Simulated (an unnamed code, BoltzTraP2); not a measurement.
## Strain and the band edges of MoS2: cost of one run

unnamed code; DFT PBEsol, scalar-relativistic, plane waves, PAW. The cell holds 3 atoms.

Input file input.yaml:

```yaml
crystal:
  lattice:
    - [1.5794143109, 0.9073384143, 6.2818355385]
    - [-1.5794143109, 0.9073384143, 6.2818355385]
    - [0.0, -1.8146773395, 6.2818354647]
  atoms:
    - { symbol: Mo, position: [1.0001015366, 0.0001015366, 0.0001015366] }
    - { symbol: S, position: [0.2507718236, 0.2507718236, 0.2507718236] }
    - { symbol: S, position: [0.4161266398, 0.4161266398, 0.4161266398] }
kpoints:
  mp_grid: { grid: [9, 9, 9] }
hamiltonian:
  xc: pbesol
scf:
  occupations: { method: gaussian, width: 0.01 }
  n_extra_bands: 6
output:
  forces: true
  stress: true
  eigenvalues: true
  eigenstates:
    kpoints:
      - [0.0, -0.180064107, 0.180064107]
      - [-0.180064107, 0.0, 0.180064107]
      - [-0.180064107, 0.180064107, 0.0]
      - [-0.164939707, 0.5, 0.164939707]
      - [-0.164939707, 0.164939707, 0.5]
      - [0.5, -0.164939707, 0.164939707]
      - [0.5, 0.5, 0.5]
  write_potential: true
  volumetric_format: npy
relax:
  adjacent_minimum: "off"
  f_tol: 0.002
  max_steps: 30
```

Run with:

```sh
dft run input.yaml --threads 2 --pin off --max-ram 5120MiB --backend cpu --events-out ev --progress --plain --runs-dir out
```

The cutoff in use is 420 eV. For reference, a run of the same kind (3 atoms, 85 k-points, 19 bands and 1,017 plane waves; 21 SCF cycles) took 18 s and 0.46 GiB on the same hardware.

**Question.** How long does this run take on 2 threads of Intel Xeon Platinum 8375C at 2.90GHz (Ice Lake), shared host, and how much memory does it need?

A cutoff of 420 eV is a sphere of radius 10.5 Å⁻¹, so a cell of 54 Å³ holds about V·G³/6π² = 1,056 plane waves. At two electrons a band, the 26 electrons need 13 bands, and 6 more are carried. Symmetry cuts the 9×9×9 mesh from 729 to 205 points. The run has 205 k-points, 19 bands and 1,029 plane waves. Taking the work of a cycle as k-points × spins × bands × plane waves, that is 2.4 times the reference, or 45 s at the reference's 21 cycles. The run needed as many. One copy of the wavefunctions takes 0.06 GiB at 16 bytes a coefficient, against 0.024 GiB in the reference; grids, projectors and work arrays come on top. Measured: about 47 s, with a peak of 0.58 GiB. The estimate holds within 25 %.

[Launcher and loader lines and one remark on files are left out of these logs.]

[Logs are printed without paths, hosts, clocks, repeated set-up lines and the standing remarks that a program may print on its own settings, such as how far it seeks lower states.]

[Hosts, paths, dates, database ids (printed as entryN), source tags and the programs' standing remarks are cut or masked in the printed files.]
